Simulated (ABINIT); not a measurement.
# Quasiparticle gap of PtSeS (P3m1) in ABINIT, part 3 of 3

Aim: the G0W0 gap of PtSeS (P3m1) on LDA, step by step.

ABINIT 10.8.3; LDA and many-body steps on it, plane waves. Known limits of the many-body steps: not at the basis limit; no spin polarisation; d states lean on the start; no spin-orbit coupling; coarse k mesh.

So far. Step 3 (Bands along the symmetry lines): The gap is 0.379 eV, −0.009 eV from the run before at this level. Step 4 (Empty states on the mesh, 3×3×2 mesh, 54 bands): On this mesh the gap is 0.388 eV.

**5. Screening, 3×3×2 mesh, 50 bands, screening to 87.1 eV**

The RPA dielectric matrix is built and inverted for each q.

This step: RPA screening on LDA, plane waves, norm-conserving pseudopotentials.

The input, run.abi:

```
acell 3*1.0 Angstrom
rprim 
  3.682483399834 -0.000000000008 0.000000000000
  -1.841241699910 3.189124173275 0.000000000000
  0.000000000000 0.000000000000 5.426380000000
ntypat 3
znucl 78 34 16
natom 3
typat 1 2 3
xred 
  0.333333333333 0.666666666667 0.008069000000
  -0.000000000000 0.000000000000 0.761670000000
  0.666666666667 0.333333333333 0.230261000000
pp_dirpath "pseudos"
pseudos "Pt.upf, Se.upf, S.upf"
ecut 48
ngkpt 3 3 2
nshiftk 1
shiftk 0 0 0
kptopt 1
chksymbreak 0
istwfk *1
occopt 1
irdwfk 1
optdriver 3
nband 50
ecuteps 3.2
inclvkb 2
awtr 1
symchi 1
indata_prefix "in"
outdata_prefix "out"
tmpdata_prefix "tmp"
```

Launch:

```sh
$ OMP_NUM_THREADS=1 mpirun -n 4 abinit run.abi > log
```

Numbers of over 12 decimals in the logs are rounded to 6 here.

What it wrote:

```text
.Version 10.8.3 of ABINIT. v10.8.2 released Aug 2026.

 Symmetries : space group P3 m 1 (#156); Bravais hP (primitive hexag.)
[... echo of the input left out ...]
== DATASET  1 ==================================================================
-   mpi_nproc: 4, omp_nthreads: 1 (-1 if OMP is not activated)

--- !DatasetInfo
iteration_state: {dtset: 1, }
dimensions: {natom: 3, nkpt: 6, mband: 50, nsppol: 1, nspinor: 1, nspden: 1, mpw: 6848, }
cutoff_energies: {ecut:  48.0, pawecutdg:  -1.0, }
electrons: {nelect:   4.80000000E+01, charge:   0.00000000E+00, occopt:   1.00000000E+00, tsmear:   1.00000000E-02, }

 SCREENING: Calculation of the susceptibility and dielectric matrices

 Based on a program developped by R.W. Godby, V. Olevano, G. Onida, and L. Reining.
 Incorporated in ABINIT by V. Olevano, G.-M. Rignanese, and M. Torrent.
.Using double precision arithmetic ; gwpc =  8

[... cell and pseudopotentials left out ...]
--------------------------------------------------------------------------------

 ==== K-mesh for the wavefunctions ====
 Number of points in the irreducible wedge :     6
[... list of points left out ...]
 Together with  6 symmetry operations and time-reversal symmetry
 yields    18 points in the full Brillouin Zone.

 ==== Q-mesh for the screening function ====
 Number of points in the irreducible wedge :     6
[... list of points left out ...]
 Together with  6 symmetry operations and time-reversal symmetry
 yields    18 points in the full Brillouin Zone.

 setmesh: FFT mesh size selected  =    24x   24x   40
          total number of points  =        23040

 vcoul_init : cutoff-mode = AUXILIARY_FUNCTION
 q-points for optical limit:   1
     1)      0.000010    0.000020    0.000030

- screening: taking advantage of time-reversal symmetry
- Maximum band index for partially occupied states nbvw = 24
- Remaining bands to be divided among processors   nbcw = 26
- Number of bands treated by each node ~6

 Number of electrons calculated from density =   48.0000; Expected =   48.0000
 average of density, n =  0.111615
 r_s =    1.2884
 omega_plasma =   32.2268 [eV]

 calculating chi0 at frequencies [eV] :
  1    0.000000E+00    0.000000E+00
  2    0.000000E+00    3.222676E+01

--------------------------------------------------------------------------------
  q-point number  1        q = ( 0.000000, 0.000000, 0.000000) [r.l.u.]
--------------------------------------------------------------------------------
[... chi0 elements left out ...]
 For q-point:  0.000010 0.000020 0.000030
  dielectric constant =  12.8967
  dielectric constant without local fields =  15.5690

  Average fulfillment of the sum rule on Im[epsilon] for q-point    1 :     25.87  [%]
[... wings left out ...]
  q-point number  2        q = ( 0.333333, 0.000000, 0.000000) [r.l.u.]
--------------------------------------------------------------------------------
[... chi0 elements left out ...]
  Average fulfillment of the sum rule on Im[epsilon] for q-point    2 :     33.45  [%]

 [... 4 further q-points ...]
```

It took 12 s on 4 MPI ranks of Arm Neoverse V1, shared host; peak memory 0.77 GiB; 48 s of CPU time.

Numbers from this step:

```
ε∞ with local fields, on this mesh, along the program's q direction : 12.90
the same without local fields                                       : 15.57
plasma frequency                                                    : 32.23 eV
plane waves in the screening matrix                                 : 111
```

Local fields lower ε∞ by 17 %. On a Γ-centred mesh this coarse the value itself is usually too large, while a short band sum pulls it down.

**6. Self-energy, 3×3×2 mesh, 50 bands, screening to 87.1 eV**

The self-energy is evaluated for the states that the input lists, and the levels follow from it, in one-shot runs by the linearised quasiparticle equation.

This step: G0W0 on LDA, plane waves, norm-conserving pseudopotentials.

run.abi: that of step 5 with these lines changed.

```diff
@@ -24,8 +24,17 @@
 irdwfk 1
-optdriver 3
+optdriver 4
 nband 50
+gwcalctyp 0
+ecutsigx 48
+symsigma 1
+nkptgw 2
+kptgw 
+  0.0000000000 0.0000000000 0.0000000000
+  0.3333333333 0.3333333333 0.0000000000
+bdgw 
+  22 26
+  23 26
 ecuteps 3.2
-inclvkb 2
-awtr 1
-symchi 1
+irdscr 1
+ppmodel 1
 indata_prefix "in"
```

What it wrote:

```text
.Version 10.8.3 of ABINIT. v10.8.2 released Aug 2026.

 Symmetries : space group P3 m 1 (#156); Bravais hP (primitive hexag.)
[... echo of the input left out ...]
== DATASET  1 ==================================================================
-   mpi_nproc: 4, omp_nthreads: 1 (-1 if OMP is not activated)

--- !DatasetInfo
iteration_state: {dtset: 1, }
dimensions: {natom: 3, nkpt: 6, mband: 50, nsppol: 1, nspinor: 1, nspden: 1, mpw: 6848, }
cutoff_energies: {ecut:  48.0, pawecutdg:  -1.0, }
electrons: {nelect:   4.80000000E+01, charge:   0.00000000E+00, occopt:   1.00000000E+00, tsmear:   1.00000000E-02, }

 SIGMA: Calculation of the GW corrections

 Based on a program developped by R.W. Godby, V. Olevano, G. Onida, and L. Reining.
 Incorporated in ABINIT by V. Olevano, G.-M. Rignanese, and M. Torrent.
.Using double precision arithmetic ; gwpc =  8

[... cell and pseudopotentials left out ...]
--------------------------------------------------------------------------------

 ==== K-mesh for the wavefunctions ====
 Number of points in the irreducible wedge :     6
[... list of points left out ...]
 Together with  6 symmetry operations and time-reversal symmetry
 yields    18 points in the full Brillouin Zone.

 ==== Q-mesh for screening function ====
 Number of points in the irreducible wedge :     6
[... list of points left out ...]
 Together with  6 symmetry operations and time-reversal symmetry
 yields    18 points in the full Brillouin Zone.

 vcoul_init : cutoff-mode = AUXILIARY_FUNCTION
 q-points for optical limit:   1
     1)      0.000010    0.000020    0.000030
 setmesh: FFT mesh size selected  =    40x   40x   64
          total number of points  =       102400

 Number of electrons calculated from density =   48.0000; Expected =   48.0000
 average of density, n =  0.111615
 r_s =    1.2884
 omega_plasma =   32.2268 [eV]

 === KS Band Gaps ===
  >>>> For spin  1
   Minimum direct gap =   1.6971 [eV], located at k-point      :   0.3333  0.3333  0.0000
   Fundamental gap    =   0.3882 [eV], Top of valence bands at :   0.0000  0.0000  0.0000
                                       Bottom of conduction at :   0.3333  0.3333  0.0000
 SIGMA fundamental parameters:
 PLASMON POLE MODEL  1
 number of plane-waves for SigmaX                 6775
 number of plane-waves for SigmaC and W            111
 number of plane-waves for wavefunctions          6775
 number of bands                                    50
 number of independent spin polarizations            1
 number of spinorial components                      1
 number of k-points in IBZ                           6
 number of q-points in IBZ                           6
 number of symmetry operations                       6
 number of k-points in BZ                           18
 number of q-points in BZ                           18
 number of frequencies for dSigma/dE                 9
 frequency step for dSigma/dE [eV]                0.25
 number of omega for Sigma on real axis              0
 max omega for Sigma on real axis  [eV]           0.00
 zcut for avoiding poles [eV]                     0.10

 EPSILON^-1 parameters (SCR file):
 dimension of the eps^-1 matrix on file            111
 dimension of the eps^-1 matrix used               111
 number of plane-waves for wavefunctions          6775
 number of bands                                    50
 number of q-points in IBZ                           6
 number of frequencies                               2
 number of real frequencies                          1
 number of imag frequencies                          1

 matrix elements of self-energy operator (all in [eV])

 Perturbative Calculation

--- !SelfEnergy_ee
iteration_state: {dtset: 1, }
kpoint     : [   0.000,    0.000,    0.000, ]
spin       : 1
KS_gap     :    1.982
QP_gap     :    2.782
Delta_QP_KS:    0.801
data: !SigmaeeData |
     Band     E0 <VxcDFT>   SigX SigC(E0)      Z dSigC/dE  Sig(E)    E-E0       E
       22   5.895 -14.626 -16.282   2.311   0.791  -0.265 -14.109   0.518   6.413
       23   5.895 -14.626 -16.282   2.311   0.791  -0.265 -14.109   0.518   6.413
       24   6.746 -14.348 -15.347   1.748   0.785  -0.273 -13.760   0.588   7.335
       25   8.728 -17.206 -13.455  -1.991   0.789  -0.267 -15.817   1.389  10.117
       26   8.728 -17.206 -13.455  -1.991   0.789  -0.267 -15.817   1.389  10.117

--- !SelfEnergy_ee
iteration_state: {dtset: 1, }
kpoint     : [   0.333,    0.333,    0.000, ]
spin       : 1
KS_gap     :    1.697
QP_gap     :    2.419
Delta_QP_KS:    0.722
data: !SigmaeeData |
     Band     E0 <VxcDFT>   SigX SigC(E0)      Z dSigC/dE  Sig(E)    E-E0       E
       23   5.211 -17.896 -20.958   3.963   0.782  -0.279 -17.192   0.705   5.916
       24   5.437 -17.535 -20.750   3.965   0.777  -0.287 -16.952   0.583   6.020
       25   7.135 -17.021 -13.337  -2.038   0.793  -0.262 -15.716   1.305   8.439
       26   7.438 -16.935 -13.182  -2.121   0.792  -0.263 -15.643   1.292   8.731

== END DATASET(S) ==============================================================
================================================================================

 -outvars: echo values of variables after computation  --------
           etotal      0.0000000000E+00
            nband          50
             nkpt           6
          spgroup         156
 [... the other variables as echoed above ...]

 Calculation completed.
```

Wall time 5 s (4 MPI ranks); peak memory 0.19 GiB.

This step gave:

```yaml
g0w0_gap_on_the_points_computed: 1.104 eV
starting_gap_on_the_mesh: 0.3883 eV
k_of_the_valence_top: 0, 0, 0
k_of_the_conduction_bottom: 0.3333, 0.3333, 0
z_at_the_valence_top: 0.785
z_at_the_conduction_bottom: 0.793
least_direct_g0w0_gap_on_the_computed_points: 2.419 eV
```

The gap on the mesh goes from 0.39 eV to 1.10 eV, a correction of +0.72 eV.

Limits: finite bands, cutoff and mesh; no spin polarisation; d states lean on the start; no spin-orbit coupling; coarse k mesh. v1 is the top filled band, c1 the lowest empty one. Levels before and after the correction, in eV, zero at the valence-band top of each column:

```tsv
	conduction bottom	valence top
Kohn-Sham	0.39	0.00
G0W0	1.10	0.00
```

```tsv
	level	energy (eV)
Kohn-Sham	Γ v3-v2	-0.851
Kohn-Sham	Γ v1	0.000
Kohn-Sham	Γ c1-c2	1.982
Kohn-Sham	(0.333 0.333 0) v2	-1.535
Kohn-Sham	(0.333 0.333 0) v1	-1.309
Kohn-Sham	(0.333 0.333 0) c1	0.388
Kohn-Sham	(0.333 0.333 0) c2	0.692
G0W0	Γ v3-v2	-0.922
G0W0	Γ v1	0.000
G0W0	Γ c1-c2	2.782
G0W0	(0.333 0.333 0) v2	-1.419
G0W0	(0.333 0.333 0) v1	-1.315
G0W0	(0.333 0.333 0) c1	1.104
G0W0	(0.333 0.333 0) c2	1.396
```

**7. Where the time went**

Times are wall times on 4 MPI ranks of Arm Neoverse V1, shared host, good to a factor of about two.

```tsv
step	time	share	memory (GiB)
ground state	80 s	35 %	0.42
bands along the symmetry lines	1.7 min	46 %	0.53
empty states on the mesh	27 s	12 %	0.32
screening	12 s	5 %	0.77
self-energy	5 s	2 %	0.19
```

**8. Outcome**

```json
{
  "LDA gap": "0.38 eV, indirect",
  "G0W0 gap on the mesh": "1.10 eV",
  "GW settings": "3×3×2 mesh, 50 bands, screening to 87.1 eV, Godby-Needs plasmon pole",
  "known limits": "not at the basis limit; no spin polarisation; d states lean on the start; no spin-orbit coupling; coarse k mesh"
}
```

**Reading.** G0W0 moves the gap on the mesh from 0.39 eV to 1.10 eV (+0.72 eV), with Z of 0.79 and 0.79 at the edges. Local fields lower the RPA ε∞ on this mesh from 15.57 to 12.90; a Γ-centred mesh this coarse tends to raise both, most where the direct gap is narrow, while a short band sum lowers them. Only 2 of the mesh's irreducible points were corrected, so a valley elsewhere could overtake. Bands and cutoff are finite, so the gap is not at the basis limit. The miss can reach some tenths of an eV and take either sign; the mesh is an error of its own. In the G0W0 run levels were corrected at 2 k points alone, so a gap called «on the mesh» is the least over those, and an edge elsewhere would be missed. The 3×3×2 mesh is coarse for this cell, which bears on the long-range parts of exchange and screening. The runs have no spin polarisation. For a closed low-spin shell that is the natural state; where a d or f shell is open it is a constraint, and the gap is then not the crystal's own. With d states at the gap, one-shot GW leans hard on its start. The many-body steps are scalar-relativistic: spin-orbit coupling is not in them.

[Paths, hosts, dates, memory and timing lines, banners, echoed tables and standing remarks are left out of the program output.]

[Logs are printed without paths, hosts, clocks, repeated set-up lines and the standing remarks that a program may print on its own settings, such as how far it seeks lower states.]

[Runs of the session that timed out or met a known fault of the program may be left out.]

[Hosts, paths, dates, database ids (printed as entryN), source tags and the programs' standing remarks are cut or masked in the printed files.]

[G0W0 gaps are taken among the corrected bands and points alone; a level outside them can change the order at an edge.]

[Where the unnamed code stands beside ABINIT at settings called matched, ABINIT's density can come from a denser mesh and the files from another edition; pairs whose starting gaps differed by over 0.03 eV were left out, so agreement reads better than it is.]
